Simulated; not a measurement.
# Charge state +1 of V_O in Al2O3 (R-3c)

Aim: the structure, spin and electronic states of V_O in Al2O3 (R-3c) with charge +1. The model is a cell of 80 host atoms with 1 O taken out.

Program: an electronic-structure code. Level of theory: plane-wave PAW DFT, r2SCAN and PBE; relaxation and single points of a defect supercell at fixed charge in a uniform background. Results are calculated unless marked as measured.

**1. Set-up**

The cell holds 79 atoms: 32 Al and 47 O. Its edges and angles: a = 10.259 Å, b = 10.259 Å, c = 10.259 Å, α = 55.3°, β = 55.3°, γ = 55.3°. It derives from Al2O3 (space group R-3c). Nearest the centre at fractional (0.625, 0.278, 0.472): Al41 at 1.86 Å, Al2 at 1.86 Å, Al53 at 1.97 Å, Al52 at 1.97 Å, O16 at 2.53 Å, O79 at 2.53 Å, O57 at 2.62 Å, O18 at 2.62 Å. The cell carries charge +1.

Structure file:

```xyz
79
Lattice="4.7587 2.7475 8.6632 -4.7587 2.7475 8.6632 0.0000 -5.4949 8.6632" Properties=species:S:1:pos:R:3 pbc="T T T"
Al    0.0000    0.0000    8.4218
Al    0.0000    0.0000   11.0704
Al    0.0000    0.0000    1.9244
Al    0.0000    0.0000    4.5730
O     0.9215   -1.3737    5.4145
O     1.6504    0.1111    7.5803
O    -1.6504   -0.1111    5.4145
O     0.7290    1.4849    5.4145
O    -0.7290   -1.4849    7.5803
O    -0.9215    1.3737    7.5803
Al    0.0000   -2.7475   12.7534
Al    0.0000   -2.7475   15.4020
Al    0.0000   -2.7475    6.2560
Al    0.0000   -2.7475    8.9046
O     0.9215   -4.1212    9.7461
O     1.6504   -2.6363   11.9119
O    -1.6504   -2.8586    9.7461
O     0.7290   -1.2626    9.7461
O    -0.7290   -4.2323   11.9119
O    -0.9215   -1.3737   11.9119
Al   -2.3794    1.3737   12.7534
Al   -2.3794    1.3737   15.4020
Al   -2.3794    1.3737    6.2560
Al   -2.3794    1.3737    8.9046
O    -1.4579    0.0000    9.7461
O    -0.7290    1.4849   11.9119
O    -4.0298    1.2626    9.7461
O    -1.6504    2.8586    9.7461
O    -3.1083   -0.1111   11.9119
O    -3.3008    2.7475   11.9119
Al   -2.3794   -1.3737   17.0850
Al   -2.3794   -1.3737   19.7336
Al   -2.3794   -1.3737   10.5876
Al   -2.3794   -1.3737   13.2362
O    -1.4579   -2.7475   14.0777
O    -0.7290   -1.2626   16.2435
O    -4.0298   -1.4849   14.0777
O    -1.6504    0.1111   14.0777
O    -3.1083   -2.8586   16.2435
O    -3.3008    0.0000   16.2435
Al    2.3794    1.3737   12.7534
Al    2.3794    1.3737   15.4020
Al    2.3794    1.3737    6.2560
Al    2.3794    1.3737    8.9046
O     3.3008    0.0000    9.7461
O     4.0298    1.4849   11.9119
O     0.7290    1.2626    9.7461
O     3.1083    2.8586    9.7461
O     1.4579    2.7475   11.9119
Al    2.3794   -1.3737   17.0850
Al    2.3794   -1.3737   19.7336
Al    2.3794   -1.3737   10.5876
Al    2.3794   -1.3737   13.2362
O     3.3008   -2.7475   14.0777
O     4.0298   -1.2626   16.2435
O     0.7290   -1.4849   14.0777
O     3.1083    0.1111   14.0777
O     1.6504   -2.8586   16.2435
O     1.4579    0.0000   16.2435
Al    0.0000    2.7475   17.0850
Al    0.0000    2.7475   19.7336
Al    0.0000    2.7475   10.5876
Al    0.0000    2.7475   13.2362
O     0.9215    1.3737   14.0777
O     1.6504    2.8586   16.2435
O    -1.6504    2.6363   14.0777
O     0.7290    4.2323   14.0777
O    -0.7290    1.2626   16.2435
O    -0.9215    4.1212   16.2435
Al    0.0000    0.0000   21.4166
Al    0.0000    0.0000   24.0652
Al    0.0000    0.0000   14.9192
Al    0.0000    0.0000   17.5678
O     0.9215   -1.3737   18.4093
O     1.6504    0.1111   20.5751
O    -1.6504   -0.1111   18.4093
O     0.7290    1.4849   18.4093
O    -0.7290   -1.4849   20.5751
O    -0.9215    1.3737   20.5751
```

The host's dielectric constants go in as inputs: (3.28, 3.28, 3.25) for the electrons alone, (9.55, 9.55, 11.60) with the ions, computed on the host (DFPT, PBEsol).

The cell's shortest repeat is 9.5 Å.

The run is spin-polarised, with the moment locked to 1 μB.

**2. Relaxation, r2SCAN**

Random displacements of about 0.05 Å break the site symmetry at the start, so that the relaxation can reach a distorted minimum if there is one. Forces are taken at one point at (¼, ¼, ¼). The cell holds 1 electron fewer than the neutral one, with a uniform background that keeps it neutral on the whole. The electron count is odd, so at least one spin is unpaired; this run locks the moment at 1 μB.

File qp1_M1.relax/input.yaml:

```yaml
crystal:
  lattice:
    - [2.37936662, 1.37372796, 4.3315957]
    - [-2.37936662, 1.37372796, 4.3315957]
    - [0.0, -2.74745592, 4.3315957]
  atoms:
    - { symbol: Al, position: [0.6480888, 0.6480888, 0.6480888] }
    - { symbol: Al, position: [0.8519112, 0.8519112, 0.8519112] }
    - { symbol: Al, position: [0.1480888, 0.1480888, 0.1480888] }
    - { symbol: Al, position: [0.3519112, 0.3519112, 0.3519112] }
    - { symbol: O, position: [0.44363392, 0.05636608, 0.75] }
    - { symbol: O, position: [0.94363392, 0.25, 0.55636608] }
    - { symbol: O, position: [0.05636608, 0.75, 0.44363392] }
    - { symbol: O, position: [0.75, 0.44363392, 0.05636608] }
    - { symbol: O, position: [0.25, 0.55636608, 0.94363392] }
    - { symbol: O, position: [0.55636608, 0.94363392, 0.25] }
  supercell: [2, 2, 2]
  defects: [{ vacancy: 48 }]
total_charge: 1
basis:
  ecutwfc: 500
  xc_grid: 2
hamiltonian:
  xc: r2scan
kpoints:
  mp_grid: { grid: [1, 1, 1], shift: [0.25, 0.25, 0.25] }
magnetization:
  spin_polarized: true
  initial_magnetization: 1
  spin_locking: { lock_magnetization: hard }
scf:
  occupations: { method: fixed }
  max_iter: 100
output:
  forces: true
  charged_corrections: { epsilon: [3.28, 3.28, 3.25], static_epsilon: [9.55, 9.55, 11.6] }
relax:
  f_tol: 0.02
  max_steps: 80
  random_displacement: { amplitude: 0.05, seed: 131 }
checkpoint:
  write: "../qp1_M1.relax.run"
  compress: false
  write_wavefunctions: true
  write_every: 100000
```

Command:

```
$ dft run input.yaml --threads 4 --pin off --max-ram 6594MiB --backend cpu --events-out ev --progress --plain --runs-dir out
```

Numbers of over 12 decimals in the logs are rounded to 6 here.

The log of the run:

```text
[... repeated set-up lines and file paths are left out, and long positions are rounded to six places ...]
Warning: This run holds its total moment fixed (magnetization.spin_locking.lock_magnetization: hard) and mixes its density by anderson or broyden (scf.mixing.algorithm, typed or taken by auto). [...]
Engine: dft, aarch64-unknown-linux-gnu
Pseudopotentials: kind: paw
Pseudopotential: Al, paw, valence charge 3, recommended cutoff 500 eV (meta_gga), Al.paw
Pseudopotential: O, paw, valence charge 6, recommended cutoff 500 eV (meta_gga), O.paw
Functional definition: r2SCAN
  parameter k0 = 0.174
  parameter k1 = 0.065
  parameter a1 = 4.9479
  exchange = r2scan_x(k0 = k0, k1 = k1, a1 = a1)
  correlation = r2scan_c
Crystal: 79 atoms, lattice volume = 679.597 Å³
Basis set: ecut = 500 eV, 17281 PW (Γ), exchange–correlation on 150×150×150 points (8 copies of the dense FFT grid, shifted against one another)
Bands: 268, of which v1, the nominal top of the filled ones, is band 189 counted from 1 (188 counted from 0)
Symmetry: 1 space group operations
k-points: 1
Non-local potential: Al, projectors of the file, l = 0: 2, l = 1: 2, l = 2: 1
Non-local potential: O, projectors of the file, l = 0: 2, l = 1: 2, l = 2: 1
PAW form: soft (Blöchl's): semilocal exchange-correlation on the pseudo side does not see the compensation charge
PAW frozen core: Al, regenerated for the run's functional (the file was generated under x = pbe(κ = 0.804, μ = 0.219515), c = pbe(β = 0.066725))
PAW frozen core: O, regenerated for the run's functional (the file was generated under x = pbe(κ = 0.804, μ = 0.219515), c = pbe(β = 0.066725))
PAW one-centre angular grid: Al, 302 points (default); XC on 160 Gauss nodes
PAW one-centre angular grid: O, 302 points (default); XC on 160 Gauss nodes
Initial density: superposition of atomic densities (chi_scale 0.1, normalization cell, long waves kept (reshape's long-wave potential 0.20 eV rms))
Starting moments: Σ|m| = 1 μB on 79 of 79 sites
Initial wavefunctions: pseudopotential atomic-orbital guess
Functional: x = r2scan, c = r2scan; τ floored in thin density (d = 2e-4 eV/Å³)
SCF iter   1: F=—  HF=-44178.507573 eV  |F-HF|=—  |Δ(HF+E_count)|=         —  Δρ=6.68e-2 (↑6.56e-2 ↓6.68e-2)  dr2=1.17e2  dr2_τ=3.75e0  dr2_m=9.07e-2  M=1.000 μB ∫|m|=1.016 μB  β_m=1.20  ethr=3.10e-3  ⟨swp⟩=4.0  Hψ=1646  notcnv=0  defer=152
preconditioner: auto → Resta (q_TF=auto, 2.473 Å⁻¹)  ε∞=3.0  [insulator: Δε(μ)=3.858 eV  Ē_g=19.717 eV  n_scr=174 (ndim 8)  ℏωp=27.7 eV  f_vac=0.000  ε∞_Penn≈3.0]
spin=Collinear: Resta preconditioning applied to the charge; magnetization (m = ρ↑ − ρ↓) channel mixes plain (no charge-response kernel on spin).
SCF iter   2: F=—  HF=-44160.694594 eV  |F-HF|=—  |Δ(HF+E_count)|=    1.78e1  Δρ=3.38e-2 (↑3.38e-2 ↓3.36e-2)  dr2=3.19e1  dr2_τ=3.58e-1  dr2_m=1.43e-3  M=1.000 μB ∫|m|=1.076 μB  β_m=1.20  ethr=3.10e-3  ⟨swp⟩=3.0  Hψ=943  notcnv=0  defer=152  κ⁻¹=1.0e0(r=1)
SCF iter   3: F=—  HF=-44159.496379 eV  |F-HF|=—  |Δ(HF+E_count)|=    1.20e0  Δρ=1.77e-2 (↑1.76e-2 ↓1.77e-2)  dr2=4.41e0  dr2_τ=9.64e-2  dr2_m=1.53e-3  M=1.000 μB ∫|m|=1.094 μB  β_m=1.20  ethr=3.10e-3  ⟨swp⟩=3.0  Hψ=838  notcnv=0  defer=155  κ⁻¹=5.8e-2(r=2)
SCF iter   4: F=—  HF=-44159.558483 eV  |F-HF|=—  |Δ(HF+E_count)|=   6.21e-2  Δρ=1.14e-2 (↑1.14e-2 ↓1.13e-2)  dr2=1.45e0  dr2_τ=4.53e-2  dr2_m=4.88e-4  M=1.000 μB ∫|m|=1.095 μB  β_m=1.20  ethr=1.17e-3  ⟨swp⟩=2.0  Hψ=556  notcnv=0  defer=155  κ⁻¹=7.6e-3(r=3)
SCF iter   5: F=—  HF=-44159.522377 eV  |F-HF|=—  |Δ(HF+E_count)|=   3.61e-2  Δρ=1.15e-3 (↑1.15e-3 ↓1.14e-3)  dr2=1.31e-2  dr2_τ=8.37e-4  dr2_m=7.44e-4  M=1.000 μB ∫|m|=1.081 μB  β_m=1.20  ethr=3.84e-4  ⟨swp⟩=3.0  Hψ=673  notcnv=0  defer=155  κ⁻¹=1.9e-4(r=4)
SCF iter   6: F=—  HF=-44159.526258 eV  |F-HF|=—  |Δ(HF+E_count)|=   3.88e-3  Δρ=8.05e-4 (↑8.02e-4 ↓8.05e-4)  dr2=5.85e-3  dr2_τ=3.85e-4  dr2_m=9.75e-6  M=1.000 μB ∫|m|=1.076 μB  β_m=1.20  ethr=3.48e-6  ⟨swp⟩=2.5  Hψ=674  notcnv=0  defer=155  κ⁻¹=3.0e-5(r=5)
SCF iter   7: F=—  HF=-44159.527307 eV  |F-HF|=—  |Δ(HF+E_count)|=   1.05e-3  Δρ=2.96e-4 (↑2.93e-4 ↓2.96e-4)  dr2=8.16e-4  dr2_τ=4.08e-5  dr2_m=8.65e-6  M=1.000 μB ∫|m|=1.075 μB  β_m=1.20  ethr=1.55e-6  ⟨swp⟩=2.5  Hψ=870  notcnv=0  defer=155  κ⁻¹=8.1e-6(r=6)
SCF iter   8: F=—  HF=-44159.527688 eV  |F-HF|=—  |Δ(HF+E_count)|=   3.82e-4  Δρ=6.81e-5 (↑6.81e-5 ↓6.57e-5)  dr2=1.05e-4  dr2_τ=1.79e-6  dr2_m=8.75e-7  M=1.000 μB ∫|m|=1.075 μB  β_m=1.20  ethr=2.17e-7  ⟨swp⟩=2.0  Hψ=717  notcnv=0  defer=155  κ⁻¹=1.8e-6(r=7)
SCF iter   9: F=—  HF=-44159.527702 eV  |F-HF|=—  |Δ(HF+E_count)|=   1.38e-5  Δρ=3.70e-5 (↑3.70e-5 ↓3.64e-5)  dr2=2.83e-5  dr2_τ=4.94e-7  dr2_m=3.58e-7  M=1.000 μB ∫|m|=1.075 μB  β_m=1.20  ethr=2.78e-8  ⟨swp⟩=2.5  Hψ=763  notcnv=0  defer=155  κ⁻¹=2.4e-7(r=8)
SCF iter  10: F=—  HF=-44159.527692 eV  |F-HF|=—  |Δ(HF+E_count)|=   1.03e-5  Δρ=1.98e-5 (↑1.98e-5 ↓1.97e-5)  dr2=7.86e-6  dr2_τ=1.82e-7  dr2_m=6.28e-8  M=1.000 μB ∫|m|=1.075 μB  β_m=1.20  ethr=2.65e-9  ⟨swp⟩=3.0  Hψ=1204  notcnv=0  κ⁻¹=1.5e-7(r=8)
SCF iter  11: F=-44159.527689 eV  HF=-44159.527689 eV  |F-HF|=2.11e-7  |Δ(HF+E_count)|=   2.74e-6  Δρ=6.14e-6 (↑5.66e-6 ↓6.14e-6)  dr2=5.32e-7  dr2_τ=1.71e-8  dr2_m=2.17e-8  M=1.000 μB ∫|m|=1.075 μB  ethr=2.09e-9  ⟨swp⟩=3.0  Hψ=1204  notcnv=0
SCF 1 converged in 11 iterations: F = -44159.527689 eV  dr2 = 5.32e-7
  greatest PAW one-centre occupation: 0.869 electrons in one spin orbital (limit 2), on the O atom at site 17 (counted from 0), in its partial waves of l = 0
relax step   1: F+E_penalty+E_count = -44159.52768865 eV  Δ(F+E_penalty+E_count) = +0.000e0 eV  max|allowed force component| = 2.969e0 eV/Å  Δτ_max = 0.0000 Å  (11 SCF iters, dr2 threshold 1.00e-5 eV, accepted)
[... the SCF cycles and remarks between the steps are left out from here to the last step ...]
relax step   2: F+E_penalty+E_count = -44161.28035206 eV  Δ(F+E_penalty+E_count) = -1.753e0 eV  max|allowed force component| = 1.117e0 eV/Å  Δτ_max = 0.1021 Å  (7 SCF iters, dr2 threshold 1.00e-4 eV, accepted)
relax step   3: F+E_penalty+E_count = -44162.11435788 eV  Δ(F+E_penalty+E_count) = -8.340e-1 eV  max|allowed force component| = 6.945e-2 eV/Å  Δτ_max = 0.0651 Å  (7 SCF iters, dr2 threshold 7.80e-5 eV, accepted)
SCF iter   1: F=—  HF=-44162.117505 eV  |F-HF|=—  |Δ(HF+E_count)|=         —  Δρ=2.42e-4 (↑2.41e-4 ↓2.42e-4)  dr2=1.83e-3  dr2_τ=4.27e-3  dr2_m=7.12e-6  M=1.000 μB ∫|m|=1.060 μB  β_m=1.20  ethr=5.22e-6  ⟨swp⟩=5.0  Hψ=1057  notcnv=0  defer=155
SCF iter   2: F=—  HF=-44162.117530 eV  |F-HF|=—  |Δ(HF+E_count)|=   2.52e-5  Δρ=1.80e-4 (↑1.80e-4 ↓1.80e-4)  dr2=9.96e-4  dr2_τ=4.99e-6  dr2_m=1.61e-7  M=1.000 μB ∫|m|=1.060 μB  β_m=1.20  ethr=4.86e-7  ⟨swp⟩=2.5  Hψ=839  notcnv=0  defer=155  κ⁻¹=1.0e0(r=1)
SCF iter   3: F=—  HF=-44162.117251 eV  |F-HF|=—  |Δ(HF+E_count)|=   2.79e-4  Δρ=7.74e-5 (↑7.72e-5 ↓7.74e-5)  dr2=1.60e-4  dr2_τ=2.10e-6  dr2_m=1.89e-7  M=1.000 μB ∫|m|=1.060 μB  β_m=1.20  ethr=2.64e-7  ⟨swp⟩=2.0  Hψ=565  notcnv=0  defer=154  κ⁻¹=8.3e-2(r=2)
SCF iter   4: F=—  HF=-44162.117259 eV  |F-HF|=—  |Δ(HF+E_count)|=   8.02e-6  Δρ=3.35e-5 (↑3.35e-5 ↓3.35e-5)  dr2=1.53e-5  dr2_τ=3.08e-7  dr2_m=3.10e-8  M=1.000 μB ∫|m|=1.060 μB  β_m=1.20  ethr=4.23e-8  ⟨swp⟩=2.0  Hψ=671  notcnv=0  defer=149  κ⁻¹=9.5e-4(r=3)
SCF iter   5: F=—  HF=-44162.117277 eV  |F-HF|=—  |Δ(HF+E_count)|=   1.80e-5  Δρ=1.52e-5 (↑1.49e-5 ↓1.52e-5)  dr2=3.09e-6  dr2_τ=6.64e-8  dr2_m=2.38e-8  M=1.000 μB ∫|m|=1.060 μB  β_m=1.20  ethr=4.05e-9  ⟨swp⟩=3.0  Hψ=788  notcnv=0  defer=148  κ⁻¹=2.6e-4(r=4)
SCF iter   6: F=—  HF=-44162.117278 eV  |F-HF|=—  |Δ(HF+E_count)|=   5.17e-7  Δρ=5.37e-6 (↑5.37e-6 ↓5.34e-6)  dr2=4.26e-7  dr2_τ=9.64e-9  dr2_m=7.89e-9  M=1.000 μB ∫|m|=1.060 μB  β_m=1.20  ethr=8.21e-10  ⟨swp⟩=2.5  Hψ=656  notcnv=0  defer=148  κ⁻¹=9.7e-5(r=5)
SCF iter   7: F=—  HF=-44162.117278 eV  |F-HF|=—  |Δ(HF+E_count)|=   9.96e-8  Δρ=1.93e-6 (↑1.88e-6 ↓1.93e-6)  dr2=4.15e-8  dr2_τ=1.67e-9  dr2_m=7.60e-10  M=1.000 μB ∫|m|=1.060 μB  β_m=1.20  ethr=2.65e-11  ⟨swp⟩=3.5  Hψ=1296  notcnv=0  κ⁻¹=1.1e-5(r=6)
SCF iter   8: F=-44162.117278 eV  HF=-44162.117278 eV  |F-HF|=1.03e-8  |Δ(HF+E_count)|=   2.52e-8  Δρ=1.21e-6 (↑1.21e-6 ↓1.21e-6)  dr2=1.38e-8  dr2_τ=5.85e-10  dr2_m=4.55e-11  M=1.000 μB ∫|m|=1.060 μB  ethr=1.10e-11  ⟨swp⟩=3.0  Hψ=1077  notcnv=0
SCF 4 converged in 8 iterations: F = -44162.117278 eV  dr2 = 1.38e-8
relax step   4: F+E_penalty+E_count = -44162.11727772 eV  Δ(F+E_penalty+E_count) = -2.920e-3 eV  max|allowed force component| = 1.025e-2 eV/Å  Δτ_max = 0.0068 Å  (8 SCF iters, accepted)
NSCF: frozen V_eff on 1 k-points
the band table was solved once a step of the walk had ended and its energy, with any forces and stress, was formed, with the checks that follow a solve (2824 applications of the Hamiltonian). They found nothing against the state; [...]
iter 1 solved again at ethr=3.67e-12 eV; its pass at ethr=3.10e-3 eV (dr2=1.38e-8 eV) is discarded
SCF iter   1: F=—  HF=-44162.117278 eV  |F-HF|=—  |Δ(HF+E_count)|=         —  Δρ=1.22e-6 (↑1.22e-6 ↓1.21e-6)  dr2=1.38e-8  dr2_τ=5.87e-10  dr2_m=4.49e-11  M=1.000 μB ∫|m|=1.060 μB  β_m=1.20  ethr=3.67e-12  ⟨swp⟩=1.0  Hψ=1494  notcnv=0
SCF iter   2: F=-44162.117278 eV  HF=-44162.117278 eV  |F-HF|=6.18e-9  |Δ(HF+E_count)|=   4.90e-9  Δρ=8.88e-7 (↑8.88e-7 ↓8.87e-7)  dr2=7.83e-9  dr2_τ=3.21e-10  dr2_m=1.98e-12  M=1.000 μB ∫|m|=1.060 μB  ethr=3.67e-12  ⟨swp⟩=2.0  Hψ=921  notcnv=0
SCF 5 converged in 2 iterations: F = -44162.117278 eV  dr2 = 7.83e-9
NSCF: frozen V_eff on 1 k-points
the band table was solved once a step of the walk had ended and its energy, with any forces and stress, was formed, with the checks that follow a solve (1813 applications of the Hamiltonian). They found nothing against the state; [...]
SCF converged after 2 iterations
Stability not checked: this state was not tested for a lower state beside it, because the mixer in use, unlike msr1, does not test its closes by its own steps (another_mixer; see scf.mixing.algorithm and scf.lower_state_search)
Magnetization: 1.0000 μB (189.0000 up, 188.0000 down)
Absolute magnetization: 1.0658 μB (∫|ρ↑−ρ↓|, with the PAW one-centre terms)
Spin contamination: 0.0021 ħ² per cell (⟨S²⟩ above its minimum at these occupations)
Per-site moments (μB) at R_I (Å): [(8.958532919061893e-5, 0.759424), (0.017609, 0.757816), (0.000136009, 0.763495), [... 76 left out ...]
Free energy (F): -44162.117278 eV
Harris-Foulkes:  -44162.117278 eV  (|F-HF|=6.18e-9)
Internal energy: -44162.117278 eV  (E = F + TS)
E sigma→0 (E₀):  -44162.117278 eV
Fermi energy:    9.700421 (↑ 9.700421, ↓ 7.154215) eV
--- Per-component energies (eV) ---
  E_band       = 232.474140
  E_kinetic    = 9346.241299
  E_local      = -15999.027343  (includes V_loc(G=0)·N_el)
  E_nonlocal   = 2497.417317
  E_hartree    = 6006.988948
  E_xc         = -4725.612913
  E_vxc        = -6108.908427  (∫ρ·V_xc dr)
  E_paw        = -22691.281561  (= ΣΔE_a)
  E_vpaw       = -1887.456867  (= ΣTr[D̂ρ^β])
  E_aug_tail   = 0.048471  (compensation charges beyond the density's cutoff)
  E_vtau       = 370.181987  (kinetic-family band-sum trace: ∫τ·v_τ [+ j·A + Jᵃ·Aᵃ] dr)
  E_ewald      = -18593.466815
  E_core_change = -3.424680  (= ΣΔE_core)
  E_smearing   = -0.000000  (= −TS)
  E_closure    = 0.000000  (closes the sum)
  E_deformation_potential = 18.582226  (in the stress; not in F)
  Σ components = -44162.117278   (vs F -44162.117278, Δ=0.00e0)
--- Forces (eV/Å), atoms counted from 1 ---
  atom   1  Al    -0.00351399     0.00025280    -0.00707069
  atom   2  Al    -0.01025038    -0.00273282    -0.01025391
  [... 13 atoms left out ...]
  atom  16  O     -0.00088162     0.00603079     0.00047833
  [... 1 atom left out ...]
  atom  18  O      0.00216614     0.00829083     0.00897539
  [... 22 atoms left out ...]
  atom  41  Al     0.00591542    -0.00424451     0.00589503
  [... 3 atoms left out ...]
  atom  45  O     -0.00672466    -0.00134982     0.00168102
  [... 6 atoms left out ...]
  atom  52  Al     0.00479479    -0.00296484     0.00174692
  atom  53  Al     0.00271740     0.00191789     0.00014984
  [... 2 atoms left out ...]
  atom  56  O      0.00090076     0.00210069    -0.00220161
  atom  57  O     -0.00593340     0.00162011    -0.00351938
  [... 21 atoms left out ...]
  atom  79  O     -0.00122121    -0.00081586    -0.00113282
  max |Σ_I F_I| component: 1.04e-3 eV/Å
--- Charged-cell corrections in eV (Makov–Payne, q = +1.000 e, ε = [9.550, 9.550, 11.600]) ---
  F (periodic)     = -44162.117278  (uncorrected; the corrections below are reported, never added to it)
  E_corr1          = +0.232121  (monopole, q²α_M/2ε̄L, of the cell on which ε is isotropic)
  F Makov-Payne    = -44161.885157  (F + E_corr1; no measured alignment; for a localised charge, not one spread in a band: unchecked)
  no potential alignment in this run, which stands beside a crystal: run the host's input off dft write-host-input, and read the two finished runs by dft place-levels (neither reads a slab, a wire or a sheet, whose cell leaves a vacuum)
--- Band table (eV) ---
  k-point 0 ↑: bands = ["-12.8565", "-12.3540", "-11.9662", "-11.9167", [... 260 left out ...] "21.3992", "21.5149", "21.6404", "21.6560"]
  k-point 0 ↓: bands = ["-12.8477", "-12.3444", "-11.9552", "-11.9011", [... 260 left out ...] "21.4122", "21.5376", "21.6515", "21.6741"]
--- Relaxed structure (4 steps of the walk, 4 accepted, 0 SCFs on fresh bases) ---
  F+E_penalty+E_count = -44162.11727772 eV   max|allowed force component| = 1.025e-2 eV/Å
  atoms:
    - { symbol: Al, position: [0.323171, 0.323343, 0.322768] }
    - { symbol: Al, position: [0.414469, 0.434095, 0.422351] }
    [... 13 atoms left out ...]
    - { symbol: O, position: [0.475680, 0.128300, 0.770668] }
    [... 1 atom left out ...]
    - { symbol: O, position: [0.377460, 0.222831, 0.527746] }
    [... 22 atoms left out ...]
    - { symbol: Al, position: [0.835838, 0.328185, 0.316246] }
    [... 3 atoms left out ...]
    - { symbol: O, position: [0.719495, 0.033301, 0.376848] }
    [... 6 atoms left out ...]
    - { symbol: Al, position: [0.570422, 0.064504, 0.580189] }
    - { symbol: Al, position: [0.679720, 0.170247, 0.686020] }
    [... 2 atoms left out ...]
    - { symbol: O, position: [0.530710, 0.373604, 0.717142] }
    - { symbol: O, position: [0.872682, 0.222726, 0.527591] }
    [... 21 atoms left out ...]
    - { symbol: O, position: [0.774467, 0.979871, 0.622130] }
```

Elapsed: 2.6 min, on 4 threads of Arm Neoverse V2, shared host; peak memory 3 GiB; 10 min of CPU time.

Step by step:

```tsv
step	energy less that of the first step (eV)	largest force component (eV/Å)
1	0.0000	2.9694
2	-1.7527	1.1170
3	-2.5867	0.0694
4	-2.5896	0.0103
```

The atoms that moved most (Å, from the sites as typed, ahead of the random displacement, the mean shift of all atoms taken out):

```tsv
atom	dx	dy	dz	length
Al41	0.038	0.086	0.066	0.114
Al2	-0.092	0.010	-0.065	0.113
Al53	0.046	-0.061	0.066	0.101
Al52	0.030	-0.071	-0.066	0.101
O79	-0.055	0.027	0.008	0.061
O16	0.004	0.060	-0.008	0.061
O56	0.020	0.028	-0.036	0.049
O45	-0.034	-0.003	0.035	0.049
```

The largest force component ends at 0.0103 eV/Å, within the tolerance of 0.02 eV/Å. The energy fell by 2.59 eV, counted from the randomly displaced start.

The atoms nearest to the centre after the run:

```tsv
atom	distance (Å)
Al2	1.967
Al41	1.972
Al52	2.066
Al53	2.072
O79	2.463
O16	2.464
O18	2.591
O57	2.597
```

(Part 1 of 2 ends here.)

[Logs are printed without paths, hosts, clocks, repeated set-up lines and the standing remarks that a program may print on its own settings, such as how far it seeks lower states.]

[Hosts, paths, dates, database ids (printed as entryN), source tags and the programs' standing remarks are cut or masked in the printed files.]

[A defect's name tells the site on which it was built; relaxed atoms can leave that site.]

[For some hosts the program warned that the k-mesh of the response run may be too coarse for force constants and the static dielectric constant; such warnings are not shown here.]
